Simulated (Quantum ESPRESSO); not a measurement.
# The (100) face of bcc K (6-atom slab): surface electronic structure, part 6 of 7

How far below the vacuum do the levels of the (100) face of bcc K (6-atom slab) lie, and where along the normal do they sit?

Quantum ESPRESSO 7.5; DFT, PBEsol, plane waves, ultrasoft GBRV pseudopotentials, scalar-relativistic.

So far, work function, upper face (eV): step 5 (planar potential and vacuum level) 2.26.

## (7) Bands by layer (continued)

States with weight above 0.08 nearest the zero at M of the zone, within the window kept, -2.1 to 3.7 eV (levels that the program groups as degenerate share a row):

```csv
E (eV),"weight, total","weight, top","weight, middle"
0.55,2.00,0.10,0.55
0.74,2.00,0.09,0.60
0.92,2.00,0.30,0.12
0.95,2.00,0.29,0.05
1.31,2.00,0.42,0.50
1.40,2.00,0.60,0.34
1.81,2.00,0.45,0.11
2.34,2.00,0.54,0.37
2.66,2.00,0.77,0.04
2.77,2.00,0.71,0.04
```

States with weight above 0.08 nearest the zero at Γ of the zone, within the window kept, -2.1 to 3.7 eV (levels that the program groups as degenerate share a row):

```csv
E (eV),"weight, total","weight, top","weight, middle"
-2.10,1.00,0.06,0.28
-1.73,1.00,0.18,0.02
-1.16,1.00,0.27,0.23
-0.44,1.00,0.27,0.06
0.28,1.00,0.23,0.14
0.99,1.00,0.20,0.14
1.53,1.00,0.24,0.04
1.74,1.00,0.06,0.28
1.89,1.00,0.25,0.10
2.03,1.00,0.18,0.02
```

States with weight above 0.08 nearest the zero at X of the zone, within the window kept, -2.1 to 3.7 eV (levels that the program groups as degenerate share a row):

```csv
E (eV),"weight, total","weight, top","weight, middle"
-0.62,2.00,0.11,0.57
-0.29,2.00,0.34,0.04
0.20,2.00,0.49,0.47
0.87,2.00,0.55,0.12
1.49,2.00,0.48,0.29
2.10,2.00,0.47,0.21
2.65,2.00,0.52,0.18
3.12,2.00,0.42,0.24
3.21,2.00,0.09,0.52
3.37,2.00,0.17,0.33
```

## (8) Other settings: self-consistent run: mixing_beta = 0.2 and mixing_mode = "plain"

This step: DFT, PBEsol, plane waves, ultrasoft GBRV pseudopotentials, scalar-relativistic; changed: mixing_beta = 0.2, mixing_mode = "plain" (Quantum ESPRESSO 7.5).

Some settings are changed to see whether the read-outs move.

The input, scf.in:

```
&control
  calculation = 'scf'
  prefix = 'pes'
  outdir = './tmp'
  pseudo_dir = './pp'
  tprnfor = .true.
/
&system
  ibrav = 0
  nat = 6
  ntyp = 1
  ecutwfc = 40.0
  ecutrho = 200.0
  occupations = 'smearing'
  nbnd = 50
  smearing = 'fd'
  degauss = 0.00367
/
&electrons
  conv_thr = 3.6e-08
  mixing_beta = 0.2
  electron_maxstep = 120
  mixing_mode = 'plain'
  mixing_ndim = 4
/
ATOMIC_SPECIES
K 39.0983 k_pbesol_v1.4.uspp.F.UPF
CELL_PARAMETERS angstrom
 5.224999970 0.000000000 0.000000000
 0.000000000 5.224999970 0.000000000
 0.000000000 0.000000000 26.062498420
ATOMIC_POSITIONS crystal
K 1.000000000 1.000000000 0.750599550
K 0.500000000 0.500000000 0.650359740
K 1.000000000 1.000000000 0.550119930
K 0.500000000 0.500000000 0.449880110
K 1.000000000 1.000000000 0.349640300
K 0.500000000 0.500000000 0.249400490
K_POINTS automatic
8 8 1 0 0 0
```

On the command line:

```
> OMP_NUM_THREADS=1 mpirun -n 4 pw.x -nk 4 -in scf.in > scf.out
```

Log:

```text
[banner, memory and clock lines left out]
Program PWSCF v.7.5 starts

          URL

     Message from routine setup:
     using ibrav=0 with symmetry is DISCOURAGED, use correct ibrav instead

     G-vector sticks info

     bravais-lattice index     =            0
     lattice parameter (alat)  =       9.8738  a.u.
     unit-cell volume          =    4801.5917 (a.u.)^3
     number of atoms/cell      =            6
     number of atomic types    =            1
     number of electrons       =        54.00
     number of Kohn-Sham states=           50
     kinetic-energy cutoff     =      40.0000  Ry
     charge density cutoff     =     200.0000  Ry
     scf convergence threshold =      3.6E-08
     mixing beta               =       0.2000
     number of iterations used =            4  plain     mixing
     Exchange-correlation= SLA  PW   PSX  PSC
                           (   1   4  10   8   0   0   0)

     celldm(1)=   9.873819  celldm(2)=   0.000000  celldm(3)=   0.000000
     celldm(4)=   0.000000  celldm(5)=   0.000000  celldm(6)=   0.000000

     crystal axes: (cart. coord. in units of alat)
               a(1) = (   1.000000   0.000000   0.000000 )
               a(2) = (   0.000000   1.000000   0.000000 )
               a(3) = (   0.000000   0.000000   4.988038 )

     reciprocal axes: (cart. coord. in units 2 pi/alat)
               b(1) = (  1.000000  0.000000  0.000000 )
               b(2) = (  0.000000  1.000000  0.000000 )
               b(3) = (  0.000000  0.000000  0.200480 )

     PseudoPot. # 1 for K  read from file:
     ./pp/k_pbesol_v1.4.uspp.F.UPF
     Pseudo is Ultrasoft + core correction, Zval =  9.0
     Generated by new atomic code, or converted to UPF format
     Using radial grid of  841 points,  6 beta functions with:
                l(1) =   0
                l(2) =   0
                l(3) =   1
                l(4) =   1
                l(5) =   2
                l(6) =   2
     Q(r) pseudized with  6 coefficients,  rinner =    1.500   1.500   1.500
                                                       1.500   1.500

     atomic species   valence    mass     pseudopotential
     K                 9.00    39.09830     K ( 1.00)

     16 Sym. Ops., with inversion, found ( 8 have fractional translation)

   Cartesian axes

     site n.     atom                  positions (alat units)
         1        K      tau(   1) = (   1.0000000   1.0000000   3.7440191  )
         2        K      tau(   2) = (   0.5000000   0.5000000   3.2440191  )
         3        K      tau(   3) = (   1.0000000   1.0000000   2.7440191  )
         4        K      tau(   4) = (   0.5000000   0.5000000   2.2440191  )
         5        K      tau(   5) = (   1.0000000   1.0000000   1.7440191  )
         6        K      tau(   6) = (   0.5000000   0.5000000   1.2440191  )

     number of k points=    15  Fermi-Dirac smearing, width (Ry)=  0.0037
                       cart. coord. in units 2pi/alat
        k(    1) = (   0.0000000   0.0000000   0.0000000), wk =   0.0312500
        k(    2) = (   0.0000000   0.1250000   0.0000000), wk =   0.1250000
        k(    3) = (   0.0000000   0.2500000   0.0000000), wk =   0.1250000
        k(    4) = (   0.0000000   0.3750000   0.0000000), wk =   0.1250000
        k(    5) = (   0.0000000  -0.5000000   0.0000000), wk =   0.0625000
        k(    6) = (   0.1250000   0.1250000   0.0000000), wk =   0.1250000
        k(    7) = (   0.1250000   0.2500000   0.0000000), wk =   0.2500000
        k(    8) = (   0.1250000   0.3750000   0.0000000), wk =   0.2500000
        k(    9) = (   0.1250000  -0.5000000   0.0000000), wk =   0.1250000
        k(   10) = (   0.2500000   0.2500000   0.0000000), wk =   0.1250000
        k(   11) = (   0.2500000   0.3750000   0.0000000), wk =   0.2500000
        k(   12) = (   0.2500000  -0.5000000   0.0000000), wk =   0.1250000
        k(   13) = (   0.3750000   0.3750000   0.0000000), wk =   0.1250000
        k(   14) = (   0.3750000  -0.5000000   0.0000000), wk =   0.1250000
        k(   15) = (  -0.5000000  -0.5000000   0.0000000), wk =   0.0312500

     Dense  grid:   229345 G-vectors     FFT dimensions: (  48,  48, 225)

     Smooth grid:   164035 G-vectors     FFT dimensions: (  40,  40, 200)

     Initial potential from superposition of free atoms

     starting charge      50.9780, renormalised to      54.0000

     negative rho (up, down):  1.802E-04 0.000E+00
     Starting wfcs are   48 randomized atomic wfcs +    2 random wfcs

     per-process dynamical memory:   208.5 Mb

     Self-consistent Calculation

     iteration #  1     ecut=    40.00 Ry     beta= 0.20
     Davidson diagonalization with overlap
     ethr =  1.00E-02,  avg # of iterations =  9.9

     negative rho (up, down):  8.411E-06 0.000E+00

     total energy              =    -341.72544768 Ry
     estimated scf accuracy    <       1.37358016 Ry

     iteration #  2     ecut=    40.00 Ry     beta= 0.20
     Davidson diagonalization with overlap
     ethr =  2.54E-03,  avg # of iterations =  1.1

     negative rho (up, down):  1.963E-06 0.000E+00

     total energy              =    -341.37511128 Ry
     estimated scf accuracy    <       0.66063317 Ry

     iteration #  3     ecut=    40.00 Ry     beta= 0.20
     Davidson diagonalization with overlap
     ethr =  1.22E-03,  avg # of iterations =  2.4

     negative rho (up, down):  4.381E-07 0.000E+00

     total energy              =    -341.42778461 Ry
     estimated scf accuracy    <       0.62133659 Ry

     iteration #  4     ecut=    40.00 Ry     beta= 0.20
     Davidson diagonalization with overlap
     ethr =  1.15E-03,  avg # of iterations =  1.9

     negative rho (up, down):  5.435E-07 0.000E+00

     total energy              =    -341.47754768 Ry
     estimated scf accuracy    <       0.01720696 Ry

     iteration #  5     ecut=    40.00 Ry     beta= 0.20
     Davidson diagonalization with overlap
     c_bands:  1 eigenvalues not converged
     c_bands:  3 eigenvalues not converged
     c_bands:  3 eigenvalues not converged
     c_bands:  2 eigenvalues not converged
     ethr =  3.19E-05,  avg # of iterations = 19.3

     negative rho (up, down):  4.493E-07 0.000E+00

     total energy              =    -341.48345307 Ry
     estimated scf accuracy    <       0.00692203 Ry

     iteration #  6     ecut=    40.00 Ry     beta= 0.20
     Davidson diagonalization with overlap
     c_bands:  1 eigenvalues not converged
     ethr =  1.28E-05,  avg # of iterations = 10.3

     negative rho (up, down):  3.565E-07 0.000E+00

     total energy              =    -341.48397628 Ry
     estimated scf accuracy    <       0.00146289 Ry

     iteration #  7     ecut=    40.00 Ry     beta= 0.20
     Davidson diagonalization with overlap
     c_bands:  1 eigenvalues not converged
     c_bands:  1 eigenvalues not converged
     c_bands:  1 eigenvalues not converged
     ethr =  2.71E-06,  avg # of iterations = 11.5

     negative rho (up, down):  3.050E-07 0.000E+00

     total energy              =    -341.48415558 Ry
     estimated scf accuracy    <       0.00005723 Ry

     iteration #  8     ecut=    40.00 Ry     beta= 0.20
     Davidson diagonalization with overlap
     c_bands:  1 eigenvalues not converged
     ethr =  1.06E-07,  avg # of iterations =  6.9

     negative rho (up, down):  2.781E-07 0.000E+00

     total energy              =    -341.48419849 Ry
     estimated scf accuracy    <       0.00003839 Ry

     iteration #  9     ecut=    40.00 Ry     beta= 0.20
     Davidson diagonalization with overlap
     ethr =  7.11E-08,  avg # of iterations =  1.9

     negative rho (up, down):  2.719E-07 0.000E+00

     total energy              =    -341.48420183 Ry
     estimated scf accuracy    <       0.00001928 Ry

     iteration # 10     ecut=    40.00 Ry     beta= 0.20
     Davidson diagonalization with overlap
     ethr =  3.57E-08,  avg # of iterations =  2.1

     negative rho (up, down):  2.537E-07 0.000E+00

     total energy              =    -341.48420400 Ry
     estimated scf accuracy    <       0.00000618 Ry

     iteration # 11     ecut=    40.00 Ry     beta= 0.20
     Davidson diagonalization with overlap
     ethr =  1.14E-08,  avg # of iterations =  3.5

     negative rho (up, down):  2.407E-07 0.000E+00

     total energy              =    -341.48420553 Ry
     estimated scf accuracy    <       0.00000110 Ry

     iteration # 12     ecut=    40.00 Ry     beta= 0.20
     Davidson diagonalization with overlap
     ethr =  2.04E-09,  avg # of iterations =  4.7

     negative rho (up, down):  2.310E-07 0.000E+00

     total energy              =    -341.48420609 Ry
     estimated scf accuracy    <       0.00000093 Ry

     iteration # 13     ecut=    40.00 Ry     beta= 0.20
     Davidson diagonalization with overlap
     ethr =  1.72E-09,  avg # of iterations =  1.5

     negative rho (up, down):  2.266E-07 0.000E+00

     total energy              =    -341.48420617 Ry
     estimated scf accuracy    <       0.00000057 Ry

     iteration # 14     ecut=    40.00 Ry     beta= 0.20
     Davidson diagonalization with overlap
     ethr =  1.05E-09,  avg # of iterations =  4.1

     negative rho (up, down):  2.204E-07 0.000E+00

     total energy              =    -341.48420629 Ry
     estimated scf accuracy    <       0.00000020 Ry

     iteration # 15     ecut=    40.00 Ry     beta= 0.20
     Davidson diagonalization with overlap
     ethr =  3.66E-10,  avg # of iterations =  2.0

     negative rho (up, down):  2.161E-07 0.000E+00

     total energy              =    -341.48420634 Ry
     estimated scf accuracy    <       0.00000005 Ry

     iteration # 16     ecut=    40.00 Ry     beta= 0.20
     Davidson diagonalization with overlap
     ethr =  8.35E-11,  avg # of iterations =  4.7

     negative rho (up, down):  2.014E-07 0.000E+00

     End of self-consistent calculation

          k = 0.0000 0.0000 0.0000 ( 20387 PWs)   bands (ev):

   -32.0456 -32.0456 -31.7296 -31.7253 -31.6971 -31.6971 -15.5901 -15.5897
   -15.5628 -15.5628 -15.5628 -15.5628 -15.2812 -15.2765 -15.2765 -15.2628
   -15.2530 -15.2530 -15.2349 -15.2268 -15.2241 -15.2241 -15.2213 -15.2213
    -1.8157  -1.4432  -0.8710  -0.1538   0.5683   1.2814   1.8185   2.0215
     2.1797   2.3152   2.7942   3.0049   3.4665   3.7499   3.7499   3.7668
     3.7668   3.8499   3.8499   3.9702   4.0715   4.0995   4.0998   4.2676
     4.4085   4.4086

          k = 0.0000 0.1250 0.0000 ( 20470 PWs)   bands (ev):

   -32.0456 -32.0456 -31.7294 -31.7254 -31.6971 -31.6971 -15.5900 -15.5899
   -15.5647 -15.5646 -15.5628 -15.5627 -15.2825 -15.2811 -15.2753 -15.2610
   -15.2559 -15.2531 -15.2324 -15.2292 -15.2248 -15.2231 -15.2227 -15.2221
    -1.7169  -1.3472  -0.7793  -0.0672   0.6486   1.3488   1.8160   1.8880
     2.1046   2.2370   2.5336   3.0472   3.1190   3.5519   3.5851   3.6919
     3.7052   3.7325   3.7933   3.9886   4.0183   4.1050   4.2513   4.3122
     4.3477   4.4272

          k = 0.0000 0.2500 0.0000 ( 20500 PWs)   bands (ev):

   -32.0455 -32.0455 -31.7288 -31.7257 -31.6971 -31.6971 -15.5897 -15.5897
   -15.5690 -15.5690 -15.5624 -15.5622 -15.2883 -15.2864 -15.2709 -15.2600
   -15.2592 -15.2531 -15.2306 -15.2297 -15.2261 -15.2258 -15.2246 -15.2227
    -1.4257  -1.0642  -0.5092   0.1866   0.8843   1.1621   1.4642   1.5897
[...]
4.2415   4.5101

          k = 0.0000 0.3750 0.0000 ( 20516 PWs)   bands (ev):

[...]
4.2202   4.3978

          k = 0.0000-0.5000 0.0000 ( 20500 PWs)   bands (ev):

[...]
4.3843   4.3844

          k = 0.1250 0.1250 0.0000 ( 20446 PWs)   bands (ev):

[...]
4.3841   4.4026

          k = 0.1250 0.2500 0.0000 ( 20513 PWs)   bands (ev):

[...]
4.4371   4.6713

          k = 0.1250 0.3750 0.0000 ( 20532 PWs)   bands (ev):

[...]
4.6019   4.6023

          k = 0.1250-0.5000 0.0000 ( 20544 PWs)   bands (ev):

[...]
4.5857   4.5858

          k = 0.2500 0.2500 0.0000 ( 20508 PWs)   bands (ev):

[...]
4.7441   4.7532

          k = 0.2500 0.3750 0.0000 ( 20558 PWs)   bands (ev):

[...]
4.7985   4.8473

          k = 0.2500-0.5000 0.0000 ( 20546 PWs)   bands (ev):

[...]
4.5448   4.5448

          k = 0.3750 0.3750 0.0000 ( 20496 PWs)   bands (ev):

[...]
4.3676   4.5423

          k = 0.3750-0.5000 0.0000 ( 20534 PWs)   bands (ev):

[...]
1.7337   1.7337   1.8092   1.8092   2.2053   2.2053   2.4820   2.4820
     2.8795   2.8795   3.2215   3.2215   3.4759   3.4759   4.1150   4.1150
     4.4946   4.4953

          k =-0.5000-0.5000 0.0000 ( 20548 PWs)   bands (ev):

   -32.0451 -32.0451 -31.7268 -31.7268 -31.6968 -31.6968 -15.5875 -15.5875
   -15.5737 -15.5737 -15.5736 -15.5736 -15.2959 -15.2959 -15.2648 -15.2648
   -15.2634 -15.2634 -15.2357 -15.2357 -15.2322 -15.2322 -15.2252 -15.2252
     0.8333   0.8333   1.0284   1.0284   1.2077   1.2077   1.2420   1.2420
     1.5982   1.5982   1.6868   1.6868   2.0978   2.0978   2.6252   2.6252
     2.9473   2.9473   3.0547   3.0547   3.3203   3.3203   3.8224   3.8224
     4.4379   4.4382

     the Fermi energy is     0.2875 ev

!    total energy              =    -341.48420630 Ry
     estimated scf accuracy    <       0.00000003 Ry
     smearing contrib. (-TS)   =      -0.00288962 Ry
     internal energy E=F+TS    =    -341.48131667 Ry

     The total energy is F=E-TS. E is the sum of the following terms:
     one-electron contribution =    -731.13343362 Ry
     hartree contribution      =     364.38602853 Ry
     xc contribution           =     -52.96097698 Ry
     ewald contribution        =      78.22706539 Ry

     convergence has been achieved in  16 iterations

     negative rho (up, down):  2.014E-07 0.000E+00

     Forces acting on atoms (cartesian axes, Ry/au):

     atom    1 type  1   force =     0.00000000    0.00000000    0.00054915
     atom    2 type  1   force =     0.00000000    0.00000000   -0.00078923
     atom    3 type  1   force =     0.00000000    0.00000000    0.00054039
     atom    4 type  1   force =     0.00000000    0.00000000   -0.00054039
     atom    5 type  1   force =     0.00000000    0.00000000    0.00078923
     atom    6 type  1   force =     0.00000000    0.00000000   -0.00054915

     Total force =     0.001560     Total SCF correction =     0.000675
     SCF correction compared to forces is large: reduce conv_thr to get better values

     XML data file, charge density, pseudopotentials, collected wavefunctions

                                        0.00s GPU  (     471 calls)
```

It took 87 s on 4 MPI ranks of Intel Xeon 6975P-C (Granite Rapids), shared host; 5.8 min of CPU time.

Against step 4 (now other mixing), the free energy stays within 0.05 meV an atom. The two runs end at the same energy.

## (9) Other settings: planar potential: mixing_beta = 0.2 and mixing_mode = "plain"

pp.x writes the bare plus Hartree potential and average.x takes its planar mean, whose flat part in the vacuum is the vacuum level.

The input, pp.in:

```
&inputpp
  prefix = 'pes'
  outdir = './tmp'
  filplot = 'v.dat'
  plot_num = 11
/
```

The input, average.in:

```
1
v.dat
1.0
400
3
3.779
```

On the command line:

```
> OMP_NUM_THREADS=1 pp.x -in pp.in > pp.out
> OMP_NUM_THREADS=1 average.x < average.in > average.out
```

Log:

```text
[banner, memory and clock lines left out]
Program POST-PROC v.7.5 starts

          URL

     ./tmp/pes.save/

     IMPORTANT: XC functional enforced from input :
     Exchange-correlation= PBESOL
                           (   1   4  10   8   0   0   0)
     Any further DFT definition will be discarded
     Please, verify this is what you really want

     G-vector sticks info

     negative rho (up, down):  2.014E-07 0.000E+00

     Calling punch_plot, plot_num =  11
     Writing data to file  v.dat
     Message from routine chdens:
     namelist plot not found or invalid, exiting
```

Run time: 3.2 s. Hardware: 1 MPI rank.

The planar mean, electrostatic potential oscillates, so the rows of the table below give means over windows of 2.61 Å about each position, cut where the curve ends. Its maxima inside the range that stand out by 2 % of the span (Å: eV): 7.8: 0.957, 10.4: 0.940, 13.0: 0.923, 15.6: 0.940, 18.2: 0.957. Its minima: 6.5: -4.90, 9.1: -4.73, 11.7: -4.77, 14.3: -4.77, 16.9: -4.73, 19.5: -4.90.

From the Fermi level. Planar mean, electrostatic potential against z; means over each step:

z (Å), planar mean, electrostatic potential (eV) and a bar from the least value:
```
     1.30       2.26 ##############################
     3.92       2.02 ############################
     6.53      -1.23 
     9.14      -1.17 #
    11.75      -1.21 
    14.36      -1.21 
    16.97      -1.17 #
    19.58      -1.23 
    22.19       2.03 ############################
    24.80       2.26 ##############################
```

(Part 6 of 7 ends here.)

[Logs are printed without paths, hosts, clocks, repeated set-up lines and the standing remarks that a program may print on its own settings, such as how far it seeks lower states.]

[Hosts, paths, dates, database ids (printed as entryN), source tags and the programs' standing remarks are cut or masked in the printed files.]

[Maps of the electrostatic potential energy from the unnamed code leave out the sawtooth potential of an applied field or a dipole correction, so their vacuum need not be flat; work functions include it.]
